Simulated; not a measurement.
# Charge state −1 of H_i (bond centre, by P) in BP (F-43m), part 2 of 2

One charge state (−1) of a hydrogen interstitial in BP (F-43m), run in a cell of 54 host atoms with 1 H put in.

Plane-wave PAW DFT, r2SCAN; relaxation and single points of a defect supercell at fixed charge in a uniform background.

So far. Step 2 (Relaxing the atoms, r2SCAN): Among the bonds that opened: P10–B35 1.96 to 2.89 Å.

### 3. Single point

Level of this step: plane-wave PAW DFT, r2SCAN; single point of a charged defect supercell on the structure relaxed with r2SCAN.

This run also reports how far each state near the gap is spread.

File qm1.point/input.yaml:

```yaml
crystal:
  checkpoint: "../qm1.relax.run"
  host: checkpoint
total_charge: -1
basis:
  ecutwfc: 500
  xc_grid: 2
hamiltonian:
  xc: r2scan
kpoints:
  mp_grid: { grid: [2, 2, 2], shift: [0.5, 0.5, 0.5] }
scf:
  occupations: { method: fixed }
  max_iter: 60
output:
  forces: true
  eigenvalues: true
  charged_corrections:
    epsilon: 9.31
    static_epsilon: 9.42
    defect_position: [0.291667, 0.625, 0.625]
  eigenstates: { localisation: true }
  populations: true
  band_densities: [{ bands: [v1, v1] }, { bands: [c1, c1] }]
  write_density: true
  write_potential: true
  volumetric_format: npy
  elf: true
checkpoint:
  read: "../qm1.relax.run"
  write: "../qm1.point.run"
  compress: false
  write_wavefunctions: false
  write_every: 100000
```

Launch:

```sh
$ dft run input.yaml --threads 4 --pin off --max-ram 7536MiB --backend cpu --events-out ev --progress --plain --runs-dir out
```

Numbers of over 12 decimals in the logs are rounded to 6 here.

Output:

```text
[...]
Warning: the atoms were moved onto the symmetric positions of the space group found under crystal.symmetry.tolerance 1.0e-5 (fractional; [...]
Warning: checkpoint.read: the run can stay near the saved state's solution: 12 site(s) moved relative to the saved geometry (max |Δs| = 2.298e-6 fractional); [...]
crystal.checkpoint: the structure is that of <dir>, a `relax` run, at its step 9: its result, under r2scan at a charge of -1 e; 55 atoms read, 0 with a starting moment; crystal.structure_sha256 for this input is
[...]
Crystal: 55 atoms, lattice volume = 630.197 Å³
Basis set: ecut = 500 eV, 16049 PW (Γ), exchange–correlation on 144×144×144 points (8 copies of the dense FFT grid, shifted against one another)
Bands: 164, of which v1, the nominal top of the filled ones, is band 109 counted from 1 (108 counted from 0)
Symmetry: 2 space group operations
[...]
k-points: 3 of 8 (time reversal used)
[...]
SCF iter   3: F=-24753.166036 eV  HF=-24753.166036 eV  |F-HF|=4.66e-10  |Δ(HF+E_count)|=   7.92e-9  Δρ=5.02e-7  dr2=1.78e-9  dr2_τ=3.97e-10  ethr=5.08e-12  ⟨swp⟩=7.0  Hψ=2392  notcnv=0
SCF 1 converged in 3 iterations: F = -24753.166036 eV  dr2 = 1.78e-9
[...]
SCF converged after 3 iterations
Free energy (F): -24753.166036 eV
[...]
Internal energy: -24753.166036 eV  (E = F + TS)
E sigma→0 (E₀):  -24753.166036 eV
Fermi energy:    10.339611 eV
[...]
--- Forces (eV/Å), atoms counted from 1 ---
  atom   1  B      0.00039711    -0.00017106    -0.00010156
  atom   2  P     -0.00033279    -0.00024401    -0.00030288
  [... 7 atoms left out ...]
  atom  10  P     -0.00106279    -0.00106279    -0.00127240
  [... 1 atom left out ...]
  atom  12  P     -0.00079014    -0.00079014     0.00092297
  [... 3 atoms left out ...]
  atom  16  P     -0.00072604     0.00135495    -0.00024881
  atom  17  B     -0.00186812    -0.00083150    -0.00081678
  [... 8 atoms left out ...]
  atom  26  P      0.00020619     0.00115400     0.00033054
  [... 1 atom left out ...]
  atom  28  P      0.00135495    -0.00072604    -0.00024881
  atom  29  B     -0.00083150    -0.00186812    -0.00081678
  [... 3 atoms left out ...]
  atom  33  B     -0.00082419    -0.00082419    -0.00195652
  [... 1 atom left out ...]
  atom  35  B      0.00056970     0.00056970     0.00098557
  [... 19 atoms left out ...]
  atom  55  H      0.00115682     0.00115682     0.00030196
  max |Σ_I F_I| component: 3.78e-3 eV/Å
--- Charged-cell corrections in eV (Makov–Payne, q = -1.000 e, ε = 9.310 of the electrons, 9.420 with the ions) ---
[...]
E_corr1          = +0.260527  (monopole, q²α_M/2εL)
  F Makov-Payne    = n/a  (the rows are of the electrons' constant alone; dft place-levels tells what screens the charge)
[...]
--- Band table (eV) ---
[...]
[... further k-points left out ...]
--- Löwdin populations: 55 sites ---
  site symbol       q [e]
     0      B      3.7014
     1      P      4.2598
  [... 7 atoms left out ...]
     9      P      4.4571
  [... 1 atom left out ...]
    11      P      4.2272
  [... 3 atoms left out ...]
    15      P      4.2272
    16      B      3.7311
  [... 8 atoms left out ...]
    25      P      4.2508
  [... 1 atom left out ...]
    27      P      4.2272
    28      B      3.7311
  [... 3 atoms left out ...]
    32      B      3.7311
  [... 1 atom left out ...]
    34      B      3.7086
  [... 19 atoms left out ...]
    54      H      0.9643
  spilling = 0.009112 (of n_electrons = 218.000000)
--- Band densities, each state counted as filled ---
  window                                       electrons  max residual (eV)  cut levels
  bands: [v1, v1]                               2.000000             2.1e-9           0
  bands: [c1, c1]                               2.000000             1.3e-4           1
```

It took 39 s on 4 threads of Arm Neoverse V1, shared host; peak memory 2.2 GiB; 2.5 min of CPU time.

Reading the cycles: dr2 is the Hartree energy of the density residual (eV), the measure of convergence; HF is the Harris–Foulkes estimate of the energy, which meets the free energy F at convergence.

From eigenstates.tsv, first k-point; energies on the run's zero. The participation number counts the atoms that a state is spread over, of 55; bands count from 0.

```
spin  band  energy (eV)  occupation  participation  largest share on  share
both   103        8.030        2.00           50.0               B31   0.03
both   104        8.030        2.00           50.0               B23   0.03
both   105        8.180        2.00           54.6               H55   0.02
both   106        8.973        2.00           53.0               B31   0.03
both   107        8.973        2.00           53.0               B23   0.03
both   108       10.078        2.00           11.7               P10   0.26
both   109       11.047        0.00           53.8               P38   0.02
both   110       11.047        0.00           53.8               P38   0.02
both   111       11.135        0.00           50.5               B35   0.04
both   112       11.395        0.00           51.0                P2   0.03
both   113       11.395        0.00           51.0               P34   0.03
```

Under r2SCAN at the first k-point of a 2×2×2 shifted mesh, the highest filled state is spread over 12 of 55 atoms, and the lowest empty one, 0.97 eV above it, is spread over 54 of 55 atoms.

Löwdin populations of the atoms near the centre, and their excess over far atoms of the same element, which can also hold differences between inequivalent host sites (the log counts sites from 0):

```
atom  distance from the centre (Å)  electrons  excess
 H55                          0.06      0.964       -
 B35                          1.24      3.709   0.002
 P10                          1.65      4.457   0.208
 P28                          2.50      4.227  -0.022
 P16                          2.51      4.227  -0.022
 P12                          2.51      4.227  -0.022
 B33                          2.53      3.731   0.025
 B29                          2.54      3.731   0.025
```

Smooth density of the highest filled band in the ac plane at fractional y = 0.625, through the centre, with atoms of P and B and H within 0.45 Å of it.

Values in Å⁻³, 13 rows by 16 columns, each cell a mean:
```
0.00 0.00 0.00 0.00 0.00 0.00 0.00 0.00 0.00 0.00 0.00 0.00 0.00 0.00 0.00 0.00
0.00 0.00 0.00 0.00 0.00 0.01 0.00 0.00 0.00 0.00 0.00 0.00 0.00 0.00 0.01 0.00
0.00 0.00 0.00 0.01 0.01 0.01 0.01 0.00 0.00 0.00 0.00 0.00 0.00 0.00 0.00 0.00
0.01 0.01 0.01 0.01 0.04 0.04 0.01 0.01 0.00 0.00 0.00 0.02 0.01 0.00 0.01 0.01
0.01 0.02 0.04 0.03 0.04 0.10 0.04 0.01 0.00 0.00 0.01 0.02 0.03 0.01 0.02 0.03
0.00 0.01 0.02 0.07 0.05 0.02 0.02 0.01 0.00 0.00 0.01 0.01 0.01 0.01 0.01 0.01
0.00 0.03 0.06 0.03 0.04 0.02 0.00 0.00 0.00 0.00 0.00 0.00 0.00 0.00 0.00 0.01
0.00 0.01 0.03 0.02 0.01 0.02 0.01 0.00 0.00 0.00 0.00 0.00 0.00 0.00 0.00 0.01
0.01 0.00 0.00 0.00 0.01 0.02 0.00 0.00 0.00 0.00 0.00 0.00 0.00 0.00 0.00 0.00
0.00 0.00 0.01 0.01 0.02 0.03 0.01 0.00 0.01 0.00 0.00 0.00 0.00 0.00 0.00 0.00
0.00 0.00 0.00 0.00 0.01 0.01 0.00 0.00 0.00 0.00 0.00 0.00 0.00 0.00 0.00 0.00
0.00 0.00 0.00 0.01 0.02 0.02 0.01 0.00 0.00 0.00 0.00 0.00 0.00 0.00 0.00 0.00
0.00 0.00 0.00 0.01 0.01 0.02 0.01 0.00 0.00 0.00 0.00 0.00 0.00 0.00 0.00 0.00
```
Columns run along a (9.6 Å), rows up along c (9.6 Å). Atoms in or near the plane, at fractional coordinates: P at (0.25, 0.25), P at (0.25, 0.92), B at (0.00, 0.00), B at (0.00, 0.33), B at (0.99, 0.67), P at (0.58, 0.25), P at (0.59, 0.59), P at (0.58, 0.92), B at (0.33, 0.00), B at (0.33, 0.33), B at (0.34, 0.68), P at (0.92, 0.25), P at (0.91, 0.58), P at (0.92, 0.92) and more.

Smooth density of the lowest empty band in the ac plane at fractional y = 0.625, through the centre, with atoms of P and B and H within 0.45 Å of it.

Ten steps, logarithmic in the rise over the least value, from '_' (0.09 × 1e-2 Å⁻³) to '@' (3.44 × 1e-2 Å⁻³), each cell a mean:
```
======--::--==++++++++==::....::--====----::....::--==
--::::::--====++++++====----::::--------------::..--==
--..__::==**++==++++==::::--==--::::....::--====----==
--..__::==++++==++++==--::::--==::........::--========
==::....--====--==****++==::::::::....::::::----::--==
==--..__..--==++==**####++==::::----------------::::--
++==--::..__==**########**++==--======------==========
========++==..++%%%%##******++++++++====--::==++++++++
------++##%%**==**%%##++--==++++++++==++==--::==****++
------==##@@@@##==++**++==--====++++====++++++--==++==
----++++**%%@@@@##::::====++++++--==--::==++**++--::--
::--++******%%@@%%++__..--==++++--::::::--==++++--__::
----==******++****++::__..::----::--------------::__::
++==--==++++==--====--......____::==++++==----..__::==
****==----==------====--::::....::==****++==--::..--++
++**++--::::------==++======------==++++++====--::--==
==++==--::::==++++++==----========--======--------====
--::::______--++**++++--::----------::::::--==--::----
--..__..--==--==++++++--::--==--..::::::--==++**==::--
----::--==++++==--====------====::..::::--==++**++----
====----==++++++----==----::------..::----========----
++++==------==++==------::::::::------------------::==
****++==::::--==++==----::....::----======----::::--==
++**++==::::--========--::....::--==------::::::::--==
```
Columns run along a (9.6 Å), rows up along c (9.6 Å). Atoms in or near the plane, at fractional coordinates: P at (0.25, 0.25), P at (0.25, 0.92), B at (0.00, 0.00), B at (0.00, 0.33), B at (0.99, 0.67), P at (0.58, 0.25), P at (0.59, 0.59), P at (0.58, 0.92), B at (0.33, 0.00), B at (0.33, 0.33), B at (0.34, 0.68), P at (0.92, 0.25), P at (0.91, 0.58), P at (0.92, 0.92) and more.

Electrostatic potential energy in the ac plane at fractional y = 0.625, through the centre, with atoms of P and B and H within 0.45 Å of it. With pseudopotentials it is smooth inside the atoms' cores, unlike the true potential.

Values in eV, 13 rows by 16 columns, each cell a mean:
```
-10  -3  -8 -38 -20  -7  -7  -1 -31 -27  -6 -11   1 -20 -35  -9
  4  10   4 -29 -40  -6   9   7 -19 -43 -17   7   9  -6 -40 -32
  5  11  11   7  -2   0   9  11   9  -1  -1   8  11  10   2  -4
-16   8  12  11   4 -19  -8   8   9   4 -20 -10   8   9   7 -16
-23  -2   5   6 -15 -13  -9  -1 -19 -14 -12 -22   0 -13 -17  -8
  4   4 -16 -22  -1   4  10   6 -28 -48 -16   6   7 -17 -48 -27
  5  10  -1 -21  -7   9  12  11   5 -13  -8   7  11   8  -9 -13
 -5   9  10   6  -1  -4   8  11  10   4 -10   1  10  11   8  -6
-33  -4   1  -4  -3 -30 -16   3  -6  -1 -21 -27   2  -3  -3  -9
  0   3  -7 -44 -30  -3  -1   0 -36 -41  -8   1   4 -22 -46 -19
  4  11   7 -17 -32  -4  10  10  -6 -30 -14   8  11   2 -25 -25
  3  10  11   9   1   0   9  11  10   4  -2   6  11  11   7  -1
-31   0   5   4  -3 -32 -10   6   4   3 -25 -23   5   5   5 -13
```
Columns run along a (9.6 Å; values clipped at the 3rd and 97th percentile), rows up along c (9.6 Å). Atoms in or near the plane, at fractional coordinates: P at (0.25, 0.25), P at (0.25, 0.92), B at (0.00, 0.00), B at (0.00, 0.33), B at (0.99, 0.67), P at (0.58, 0.25), P at (0.59, 0.59), P at (0.58, 0.92), B at (0.33, 0.00), B at (0.33, 0.33), B at (0.34, 0.68), P at (0.92, 0.25), P at (0.91, 0.58), P at (0.92, 0.92) and more.

### 4. Summary of results

| Quantity | Value |
| --- | --- |
| charge | −1 |
| total moment | none, the run has no spin polarisation |
| energy gained in the first finished relaxation of this state as set up | 6.67 eV, from the start as set up |
| largest displacement from the places given at the start | 0.67 Å |
| neighbours of H55 | B 1.19, P 1.71, P 2.47, P 2.47, P 2.47, B 2.58, B 2.58, B 2.58 Å |
| highest filled state at the first k-point | spread over 12 of 55 atoms |
| lowest empty state at the first k-point | 0.97 eV above it, spread over 54 of 55 atoms |

In words: At charge −1 the cell relaxes by 6.67 eV from its start (a figure that depends in part on that start) in its first finished relaxation; after the last one (r2SCAN) atoms stand up to 0.67 Å from the places given at the start; at the first k-point the highest filled state is spread over 12 of 55 atoms and the lowest empty one lies 0.97 eV above it. place-levels (r2SCAN) holds charge −1 at 0 μB (lowest) and 2 μB (0.38 eV over the lowest), and puts (0/−1) at 1.53 eV above the valence top, with a gap of 1.41 eV. The energy fell by 6.670 eV from the randomly displaced start; against the sites as typed, P10 ends farthest off, by 0.67 Å, once the mean shift is taken out. Against a neutral run at the same places, place-levels reads the difference in charge as narrow (1.36 Å where it is widest against the cell, wide from 1.36 Å); the carrier so read can be that of either run. Keep in mind: r2SCAN makes the gap too small and tends to spread out bound carriers.

[Logs are printed without paths, hosts, clocks, repeated set-up lines and the standing remarks that a program may print on its own settings, such as how far it seeks lower states.]

[Hosts, paths, dates, database ids (printed as entryN), source tags and the programs' standing remarks are cut or masked in the printed files.]

[A defect's name tells the site on which it was built; relaxed atoms can leave that site.]

[For some hosts the program warned that the k-mesh of the response run may be too coarse for force constants and the static dielectric constant; such warnings are not shown here.]
